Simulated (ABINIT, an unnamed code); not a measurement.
# Li2O (Fm-3m): one GW calculation in two programs, part 2 of 2

At matched settings, how closely do two programs agree for Li2O (Fm-3m)?

ABINIT 10.8.3.22 (patched build) and the unnamed code; LDA and many-body steps on it, plane waves. Known limits of the many-body steps: not at the basis limit; coarse k mesh.

So far. Step 3 (Screening, 4×4×4 mesh, 35 bands, screening to 141.5 eV): Local fields lower ε∞ by 8 %. On a Γ-centred mesh this coarse the value itself is usually too large, while a short band sum pulls it down. Step 4 (ABINIT, norm-conserving, Godby-Needs plasmon pole): The gap on the mesh goes from 4.84 eV to 7.26 eV, a correction of +2.42 eV.

## (6) ABINIT, norm-conserving, contour deformation

This step: G0W0 on LDA, plane waves, norm-conserving pseudopotentials.

run.abi reads:

```
acell 3*1.0 Angstrom
rprim 
  0.000000000000 2.305000000000 2.305000000000
  2.305000000000 0.000000000000 2.305000000000
  2.305000000000 2.305000000000 0.000000000000
ntypat 2
znucl 3 8
natom 3
typat 1 1 2
xred 
  0.250000000000 0.250000000000 0.250000000000
  0.750000000000 0.750000000000 0.750000000000
  0.000000000000 0.000000000000 0.000000000000
pp_dirpath "pseudos"
pseudos "Li.upf, O.upf"
ecut 36
ngkpt 4 4 4
nshiftk 1
shiftk 0 0 0
kptopt 1
chksymbreak 0
istwfk *1
occopt 1
irdwfk 1
optdriver 4
nband 35
gwcalctyp 2
ecutsigx 36
symsigma 1
nkptgw 2
kptgw 
  0.0000000000 0.0000000000 0.0000000000
  0.5000000000 0.5000000000 0.0000000000
bdgw 
  4 10
  5 9
ecuteps 5.2
irdscr 1
indata_prefix "in"
outdata_prefix "out"
tmpdata_prefix "tmp"
```

Launch:

```sh
$ abinit run.abi > log
```

Numbers of over 12 decimals in the logs are rounded to 6 here.

The program printed:

```text
.Version 10.8.3.22 of ABINIT. v10.8.2 released Aug 2026.

 Symmetries : space group Fm -3 m (#225); Bravais cF (face-center cubic)
[... echo of the input left out ...]
== DATASET  1 ==================================================================
-   mpi_nproc: 1, omp_nthreads: -1 (-1 if OMP is not activated)

--- !DatasetInfo
iteration_state: {dtset: 1, }
dimensions: {natom: 3, nkpt: 8, mband: 35, nsppol: 1, nspinor: 1, nspden: 1, mpw: 1724, }
cutoff_energies: {ecut:  36.0, pawecutdg:  -1.0, }
electrons: {nelect:   1.20000000E+01, charge:   0.00000000E+00, occopt:   1.00000000E+00, tsmear:   1.00000000E-02, }

 SIGMA: Calculation of the GW corrections

 Based on a program developped by R.W. Godby, V. Olevano, G. Onida, and L. Reining.
 Incorporated in ABINIT by V. Olevano, G.-M. Rignanese, and M. Torrent.
.Using double precision arithmetic ; gwpc =  8

[... cell and pseudopotentials left out ...]
--------------------------------------------------------------------------------

 ==== K-mesh for the wavefunctions ====
 Number of points in the irreducible wedge :     8
[... list of points left out ...]
 Together with 48 symmetry operations and time-reversal symmetry
 yields    64 points in the full Brillouin Zone.

 ==== Q-mesh for screening function ====
 Number of points in the irreducible wedge :     8
[... list of points left out ...]
 Together with 48 symmetry operations and time-reversal symmetry
 yields    64 points in the full Brillouin Zone.

 vcoul_init : cutoff-mode = AUXILIARY_FUNCTION
 q-points for optical limit:   1
     1)      0.000010    0.000020    0.000030
 setmesh: FFT mesh size selected  =    36x   36x   36
          total number of points  =        46656

 Number of electrons calculated from density =   12.0000; Expected =   12.0000
[...]
number of omega for Sigma on real axis              0
 max omega for Sigma on real axis  [eV]           0.00
 zcut for avoiding poles [eV]                     0.10

 EPSILON^-1 parameters (SCR file):
 dimension of the eps^-1 matrix on file             89
 dimension of the eps^-1 matrix used                89
 number of plane-waves for wavefunctions          1687
 number of bands                                    35
 number of q-points in IBZ                           8
 number of frequencies                              24
 number of real frequencies                         16
 number of imag frequencies                          8

 matrix elements of self-energy operator (all in [eV])

 Perturbative Calculation

--- !SelfEnergy_ee
iteration_state: {dtset: 1, }
kpoint     : [   0.000,    0.000,    0.000, ]
spin       : 1
KS_gap     :    5.307
QP_gap     :    7.701
Delta_QP_KS:    2.394
data: !SigmaeeData |
     Band     E0 <VxcDFT>   SigX SigC(E0)      Z dSigC/dE  Sig(E)    E-E0       E
        4   0.575 -19.074 -24.686   4.215   0.769  -0.300 -20.148  -1.075  -0.499
        4   0.000   0.000   0.000   0.000   0.000   0.000   0.000   0.000   0.000
        5   0.575 -19.074 -24.686   4.215   0.769  -0.300 -20.148  -1.075  -0.499
[...]
--- !SelfEnergy_ee
iteration_state: {dtset: 1, }
kpoint     : [   0.500,    0.500,    0.000, ]
spin       : 1
KS_gap     :    6.272
QP_gap     :    8.829
Delta_QP_KS:    2.557
data: !SigmaeeData |
     Band     E0 <VxcDFT>   SigX SigC(E0)      Z dSigC/dE  Sig(E)    E-E0       E
[...]
9  13.891 -12.976  -5.959  -4.325   0.775  -0.291 -10.890   2.085  15.977
        9   0.000   0.000   0.000  -0.101   0.000   0.000  -0.078  -0.078  -0.078

== END DATASET(S) ==============================================================
================================================================================

 -outvars: echo values of variables after computation  --------
           etotal      0.0000000000E+00
            nband          35
             nkpt           8
          spgroup         225
 [... the other variables as echoed above ...]

 Calculation completed.
```

Numbers from this step:

```
G0W0 gap on the points computed              : 7.256 eV
starting gap on the mesh                     : 4.840 eV
k of the valence top                         : 0, 0, 0
k of the conduction bottom                   : 0.5, 0.5, 0
Z at the valence top                         : 0.769
Z at the conduction bottom                   : 0.846
least direct G0W0 gap on the computed points : 7.701 eV
```

Against G0W0 in ABINIT (4×4×4 mesh, 35 bands, screening to 141.5 eV, Godby-Needs plasmon pole), the gap moves by −0.002 eV.

## (7) the unnamed code, norm-conserving, Godby-Needs plasmon pole

This step: unnamed code; G0W0 on LDA, plane waves, norm-conserving pseudopotentials.

Now the one-shot GW correction: screening in the RPA, then the self-energy of the levels asked for.

input.yaml reads:

```yaml
crystal:
  lattice:
    - [0.0, 2.305, 2.305]
    - [2.305, 0.0, 2.305]
    - [2.305, 2.305, 0.0]
  atoms:
    - { symbol: Li, position: [0.25, 0.25, 0.25] }
    - { symbol: Li, position: [0.75, 0.75, 0.75] }
    - { symbol: O, position: [0.0, 0.0, 0.0] }
kpoints:
  mp_grid: { grid: [4, 4, 4] }
hamiltonian:
  xc: lda
  pseudopotentials: { kind: nc, accuracy: standard }
scf:
  occupations: { method: fixed }
gw:
  n_empty_bands: 29
  ecut_chi: 141.5
  qp_bands: [v2, c2]
  qp_kpoints: [[0.0, 0.0, 0.0], [0.5, 0.5, 0.0]]
  screening: { model: godby_needs }
  pair_densities: pseudo
  plasmon_pole_fit_frequency: 25.9912
basis:
  ecutwfc: 979.61
```

Launch:

```sh
$ dft run input.yaml --threads 1 --pin off --max-ram 2764MiB --backend cpu --events-out ev --progress --plain --runs-dir out
```

The program printed:

```text
Warning: basis.ecutwfc = 979.61 eV is below the records' recommended 1142.878222 eV, and the density's cutoff is lower with it unless basis.ecutrho_ratio is high enough to keep the records' density cutoff: compare with a run at a higher cutoff
Engine: dft, x86_64-unknown-linux-gnu
Pseudopotentials: kind: nc
Pseudopotential: Li, nc, valence charge 3, recommended cutoff 1006.821291 eV (normal), Li.nc.paw (PseudoDojo's, or run here from an input of PseudoDojo's; its table is named by hamiltonian.pseudopotentials.accuracy)
Pseudopotential: O, nc, valence charge 6, recommended cutoff 1142.878222 eV (normal), O.nc.paw (PseudoDojo's, or run here from an input of PseudoDojo's; its table is named by hamiltonian.pseudopotentials.accuracy)
Functional definition: SPW92
  exchange = slater_x
  correlation = pw_c
Crystal: 3 atoms, lattice volume = 24.493 Å³
Basis set: ecut = 979.61 eV, 1687 PW (Γ)
Bands: 10, of which v1, the nominal top of the filled ones, is band 6 counted from 1 (5 counted from 0)
Symmetry: 48 space group operations
Space group: Fm-3m (ITA 225), of the structure as read, at distance tolerance 2.9e-5 Å
k-points: 8 of 64
Non-local potential: Li, projectors of the file, l = 0: 2, l = 1: 2
Non-local potential: O, projectors of the file, l = 0: 2, l = 1: 2, l = 2: 1
Initial density: superposition of atomic densities (chi_scale 0.1, normalization cell, long waves kept (reshape's long-wave potential 0.00 eV rms))
Initial wavefunctions: pseudopotential atomic-orbital guess
Functional: x = slater, c = lda
SCF iter   1: F=—  HF=-840.322754 eV  |F-HF|=—  |Δ(HF+E_count)|=         —  Δρ=5.68e-2  dr2=4.49e-1  ethr=3.10e-3  ⟨swp⟩=3.9  Hψ=447  notcnv=0
preconditioner: auto → none  [insulator: Δε(μ)=5.095 eV  Ē_g=15.792 eV  n_scr=8 (ndim 8)  ℏωp=21.2 eV  f_vac=0.000  ε∞_Penn≈2.8]
SCF iter   2: F=—  HF=-840.181828 eV  |F-HF|=—  |Δ(HF+E_count)|=   1.41e-1  Δρ=2.66e-2  dr2=9.13e-2  ethr=3.10e-3  ⟨swp⟩=1.5  Hψ=148  notcnv=0  defer=6
SCF iter   3: F=—  HF=-840.170001 eV  |F-HF|=—  |Δ(HF+E_count)|=   1.18e-2  Δρ=1.71e-2  dr2=6.01e-2  ethr=7.61e-4  ⟨swp⟩=2.4  Hψ=136  notcnv=0  defer=12
SCF iter   4: F=—  HF=-840.154933 eV  |F-HF|=—  |Δ(HF+E_count)|=   1.51e-2  Δρ=2.35e-3  dr2=2.65e-4  ethr=5.01e-4  ⟨swp⟩=2.2  Hψ=121  notcnv=0  defer=7
SCF iter   5: F=—  HF=-840.154857 eV  |F-HF|=—  |Δ(HF+E_count)|=   7.63e-5  Δρ=3.40e-4  dr2=3.03e-5  ethr=2.21e-6  ⟨swp⟩=2.2  Hψ=127  notcnv=0  defer=13
SCF iter   6: F=—  HF=-840.154849 eV  |F-HF|=—  |Δ(HF+E_count)|=   7.87e-6  Δρ=8.87e-5  dr2=7.05e-7  ethr=2.53e-7  ⟨swp⟩=1.6  Hψ=92  notcnv=0  defer=3
SCF iter   7: F=-840.154848 eV  HF=-840.154848 eV  |F-HF|=2.86e-9  |Δ(HF+E_count)|=   2.41e-7  Δρ=5.38e-6  dr2=3.94e-9  ethr=8.33e-10  ⟨swp⟩=5.0  Hψ=321  notcnv=0
SCF 1 converged in 7 iterations: F = -840.154848 eV  dr2 = 3.94e-9
NSCF: frozen V_eff on 8 k-points
G₀W₀ screening: q 1/8
[... further progress lines ...]
NSCF: frozen V_eff on 1 k-points
SCF converged after 7 iterations
Free energy (F): -840.154848 eV
Harris-Foulkes:  -840.154848 eV  (|F-HF|=2.86e-9)
Internal energy: -840.154848 eV  (E = F + TS)
E sigma→0 (E₀):  -840.154848 eV
Fermi energy:    2.473557 eV
--- Per-component energies (eV) ---
  E_band       = -174.122940
  E_kinetic    = 585.048126
  E_local      = -598.927114  (includes V_loc(G=0)·N_el)
  E_nonlocal   = -317.985322
  E_hartree    = 200.959777
  E_xc         = -201.768805
  E_vxc        = -244.179354  (∫ρ·V_xc dr)
  E_ewald      = -507.481511
  E_smearing   = -0.000000  (= −TS)
  E_closure    = -0.000000  (closes the sum)
  Σ components = -840.154848   (vs F -840.154848, Δ=0.00e0)
--- Band table (eV; the first three rows and the last of 8) ---
  k-point 0: bands = ["-39.3810", "-39.0057", "-12.5934", "2.4736", "2.4736", "2.4736", "7.7770", "14.1285", "14.1285", "14.1285"]
  k-point 1: bands = ["-39.3181", "-39.0534", "-12.4919", "0.9015", "2.2280", "2.2280", "9.1451", "14.0090", "14.6271", "14.6271"]
  k-point 2: bands = ["-39.1788", "-39.1774", "-12.3776", "-0.3368", "2.0107", "2.0107", "11.5943", "12.2269", "14.3104", "14.3104"]
  k-point 7: bands = ["-39.1722", "-39.1722", "-12.3238", "0.5835", "0.9657", "0.9657", "9.5366", "12.7251", "16.4376", "16.4376"]
--- G₀W₀: ω_p = 25.9912 eV, 64 q-points, 29 empty bands' worth ---
  eigenvalues of the whole cell's RPA ε∞ on this k-mesh (on a slab, of 1 + 4πα/V) = 2.8342, 2.8342, 2.8342; static W/v taken at q = 0 is 0.352830
  GN-PPA: 191552/556101 pairs with Re ω̃² < 0 across q-mesh
    ik  band        ε_KS         Σx   Σc(E_QP)       V_xc       Z   E_QP_lin       E_QP  E_QP is
     0     5      2.4736   -24.8282     4.6106   -19.0719  0.7886     1.3189     1.3278  root
     0     6      2.4736   -24.8282     4.6106   -19.0719  0.7886     1.3189     1.3278  root
     0     7      7.7770    -6.0814    -3.5837   -10.9649  0.8450     9.0856     9.0769  root
     0     8     14.1285    -3.5335    -4.1966    -9.7811  0.8559    16.2044    16.1795  root
     6     5      1.0409   -23.0068     4.5683   -17.0982  0.7907    -0.3151    -0.2995  root
     6     6      1.0409   -23.0068     4.5683   -17.0982  0.7907    -0.3151    -0.2995  root
     6     7      7.3103    -3.8769    -3.5391    -8.7124  0.8571     8.6150     8.6067  root
     6     8     15.7869    -5.9622    -4.8156   -12.9772  0.8022    18.0036    17.9863  root
```

Elapsed: 1.7 s, on 1 thread; peak memory 0.31 GiB.

The column dr2 measures how far the density is from self-consistency, as an energy; F and HF (Harris–Foulkes) agree once it is small.

Numbers from this step:

| Quantity | Value |
| --- | --- |
| G0W0 gap on the points computed | 7.279 eV |
| starting gap on the mesh | 4.837 eV |
| Z at the valence top | 0.7886 |
| Z at the conduction bottom | 0.8571 |
| k of the valence top | 0, 0, 0 |
| k of the conduction bottom | 0, -0.5, -0.5 |
| gap by the linearised equation | 7.296 eV |

Against G0W0 in ABINIT (4×4×4 mesh, 35 bands, screening to 141.5 eV, Godby-Needs plasmon pole), the gap moves by +0.021 eV.

## (8) the unnamed code, PAW, contour deformation

This step: G0W0 on LDA, plane waves, PAW.

input.yaml, the sections that differ from step 7:

```yaml
hamiltonian:
  xc: lda
gw:
  n_empty_bands: 29
  ecut_chi: 141.5
  qp_bands: [v2, c2]
  qp_kpoints: [[0.0, 0.0, 0.0], [0.5, 0.5, 0.0]]
  screening: { model: contour_deformation }
# crystal, kpoints, scf: as in step 7
# basis: removed
```

The program printed:

```text
[...]
Crystal: 3 atoms, lattice volume = 24.493 Å³
Basis set: ecut = 420 eV, 531 PW (Γ)
Bands: 10, of which v1, the nominal top of the filled ones, is band 6 counted from 1 (5 counted from 0)
Symmetry: 48 space group operations
[...]
k-points: 8 of 64
[...]
SCF iter   1: F=—  HF=-961.905339 eV  |F-HF|=—  |Δ(HF+E_count)|=         —  Δρ=1.58e-2  dr2=5.32e-2  ethr=1.77e-3  ⟨swp⟩=3.9  Hψ=393  notcnv=0  defer=9
[...]
SCF iter   6: F=-961.881320 eV  HF=-961.881320 eV  |F-HF|=8.90e-10  |Δ(HF+E_count)|=   2.12e-7  Δρ=3.28e-6  dr2=9.54e-10  ethr=8.33e-10  ⟨swp⟩=3.2  Hψ=288  notcnv=0
SCF 1 converged in 6 iterations: F = -961.881320 eV  dr2 = 9.54e-10
[...]
NSCF: frozen V_eff on 8 k-points
G₀W₀ screening: q 1/8
[... further progress lines ...]
[...]
SCF converged after 6 iterations
Free energy (F): -961.881320 eV
[...]
Internal energy: -961.881320 eV  (E = F + TS)
E sigma→0 (E₀):  -961.881320 eV
Fermi energy:    2.598471 eV
[...]
--- Band table (eV; the first three rows and the last of 8) ---
[...]
--- G₀W₀: contour deformation, 5 samples at zero and on the imaginary axis and 2 off it, 64 q-points, 29 empty bands' worth ---
[...]
0     5      2.5985   -25.5772     4.5343   -20.1271  0.7687     1.6721     1.6827  root
     0     6      2.5985   -25.5772     4.5343   -20.1271  0.7687     1.6721     1.6827  root
     0     7      7.8843    -6.8942    -3.5913   -11.7657  0.8314     9.1801     9.1645  root
     0     8     14.2342    -3.4691    -4.2532    -9.7305  0.8396    16.2918    16.2423  root
     6     5      1.1629   -23.5544     4.5573   -17.8845  0.7625     0.0313     0.0504  root
     6     6      1.1629   -23.5544     4.5573   -17.8845  0.7625     0.0313     0.0504  root
     6     7      7.4179    -4.0084    -3.5475    -8.8732  0.8446     8.7505     8.7352  root
     6     8     15.9048    -6.4167    -4.9749   -13.5865  0.7564    18.0141    18.0998  root
```

It took 1.1 s on 1 thread; peak memory 0.32 GiB.

This step gave:

```
G0W0 gap on the points computed : 7.052 eV
starting gap on the mesh        : 4.819 eV
Z at the valence top            : 0.7687
Z at the conduction bottom      : 0.8446
k of the valence top            : 0, 0, 0
k of the conduction bottom      : 0, -0.5, -0.5
gap by the linearised equation  : 7.078 eV
```

Against G0W0 in ABINIT (4×4×4 mesh, 35 bands, screening to 141.5 eV, contour deformation), the gap moves by −0.204 eV.

## (9) the unnamed code, norm-conserving, contour deformation

This step: G0W0 on LDA, plane waves, norm-conserving pseudopotentials.

Edit input.yaml of step 8 so:

```diff
@@ -13,2 +13,3 @@
   xc: lda
+  pseudopotentials: { kind: nc, accuracy: standard }
 scf:
@@ -21 +22,4 @@
   screening: { model: contour_deformation }
+  pair_densities: pseudo
+basis:
+  ecutwfc: 979.61
```

The program printed:

```text
[...]
Crystal: 3 atoms, lattice volume = 24.493 Å³
Basis set: ecut = 979.61 eV, 1687 PW (Γ)
Bands: 10, of which v1, the nominal top of the filled ones, is band 6 counted from 1 (5 counted from 0)
Symmetry: 48 space group operations
[...]
k-points: 8 of 64
[...]
0     7      7.7770    -6.0814    -3.5999   -10.9649  0.8314     9.0762     9.0606  root
     0     8     14.1285    -3.5335    -4.2444    -9.7811  0.8402    16.1806    16.1316  root
     6     5      1.0409   -23.0068     4.6231   -17.0982  0.7634    -0.2706    -0.2447  root
     6     6      1.0409   -23.0068     4.6231   -17.0982  0.7634    -0.2706    -0.2447  root
     6     7      7.3103    -3.8769    -3.5426    -8.7124  0.8449     8.6178     8.6032  root
     6     8     15.7869    -5.9622    -4.9230   -12.9772  0.7585    17.7986    17.8789  root
[key lines of the parts left out:]
SCF converged after 7 iterations
Free energy (F): -840.154848 eV
Fermi energy:    2.473557 eV
```

Run time: 1.7 s. Hardware: 1 thread; peak memory 0.3 GiB.

Numbers from this step:

* G0W0 gap on the points computed: 7.271 eV
* starting gap on the mesh: 4.837 eV
* k of the valence top: 0, 0, 0
* k of the conduction bottom: 0, -0.5, -0.5
* gap by the linearised equation: 7.303 eV

Against G0W0 in ABINIT (4×4×4 mesh, 35 bands, screening to 141.5 eV, contour deformation), the gap moves by +0.015 eV.

## (10) The runs together

Times are wall times on the hardware named with each run, good to a factor of about two.

| run | mesh | bands | screening cutoff (eV) | DFT gap (eV) | gap on the mesh (eV) | direct (eV) | ε∞ used | time |
| --- | --- | --- | --- | --- | --- | --- | --- | --- |
| ABINIT, norm-conserving, Godby-Needs plasmon pole | 4×4×4 | 35 | 141.5 | 4.840 | 7.258 | 7.714 | 2.83 | - |
| ABINIT, norm-conserving, contour deformation | 4×4×4 | 35 | 141.5 | 4.840 | 7.256 | 7.701 | 2.84 | - |
| unnamed code, norm-conserving, Godby-Needs plasmon pole | 4×4×4 | 35 | 141.5 | 4.837 | 7.279 | - | 2.83 | 1.7 s |
| unnamed code, PAW, contour deformation | 4×4×4 | 35 | 141.5 | 4.819 | 7.052 | - | 2.84 | 1.1 s |
| unnamed code, norm-conserving, contour deformation | 4×4×4 | 35 | 141.5 | 4.837 | 7.271 | - | 2.83 | 1.7 s |

## (11) Outcome

```json
{
  "ABINIT, norm-conserving, Godby-Needs plasmon pole": "7.258 eV",
  "ABINIT, norm-conserving, contour deformation": "7.256 eV",
  "unnamed code, norm-conserving, Godby-Needs plasmon pole": "7.279 eV",
  "unnamed code, PAW, contour deformation": "7.052 eV",
  "unnamed code, norm-conserving, contour deformation": "7.271 eV",
  "known limits": "not at the basis limit; coarse k mesh"
}
```

unnamed code, norm-conserving, Godby-Needs plasmon pole lies +0.021 eV from ABINIT, norm-conserving, Godby-Needs plasmon pole; the starts differ by −0.004 eV and the shifts by +0.024 eV. The unnamed code solves the quasiparticle equation for its root while ABINIT linearises it; linearised, the unnamed code gives 7.296 eV, +0.038 eV from ABINIT. The unnamed code, PAW, contour deformation lies −0.204 eV from ABINIT, norm-conserving, contour deformation; the starts differ by −0.021 eV and the shifts by −0.183 eV. The unnamed code solves the quasiparticle equation for its root while ABINIT linearises it; linearised, the unnamed code gives 7.078 eV, −0.178 eV from ABINIT. The unnamed code, norm-conserving, contour deformation lies +0.015 eV from ABINIT, norm-conserving, contour deformation; the starts differ by −0.004 eV and the shifts by +0.019 eV. The unnamed code solves the quasiparticle equation for its root while ABINIT linearises it; linearised, the unnamed code gives 7.303 eV, +0.047 eV from ABINIT. Rows with PAW differ in potentials and in the treatment of core-valence exchange; only pairs with norm-conserving files and the same frequency model test the programs themselves. The unnamed code builds its density on the GW mesh itself and its time holds the whole chain; ABINIT read a density from a denser mesh. Bands and cutoff are finite, so the gap is not at the basis limit. The miss can reach some tenths of an eV and take either sign; the mesh is an error of its own. In the G0W0 runs levels were corrected at 2 k points alone, so a gap called «on the mesh» is the least over those, and an edge elsewhere would be missed. The 4×4×4 mesh is coarse for this cell (its supercell is 13 Å along the shortest edge). The RPA ε∞ on it, from the LDA start, is 2.83; such meshes misread the long-range screening, most where the gap is narrow.

[Paths, hosts, dates, memory and timing lines, banners, echoed tables and standing remarks are left out of the program output.]

[Logs are printed without paths, hosts, clocks, repeated set-up lines and the standing remarks that a program may print on its own settings, such as how far it seeks lower states.]

[Runs of the session that timed out or met a known fault of the program may be left out.]

[Hosts, paths, dates, database ids (printed as entryN), source tags and the programs' standing remarks are cut or masked in the printed files.]

[G0W0 gaps are taken among the corrected bands and points alone; a level outside them can change the order at an edge.]

[Where the unnamed code stands beside ABINIT at settings called matched, ABINIT's density can come from a denser mesh and the files from another edition; pairs whose starting gaps differed by over 0.03 eV were left out, so agreement reads better than it is.]
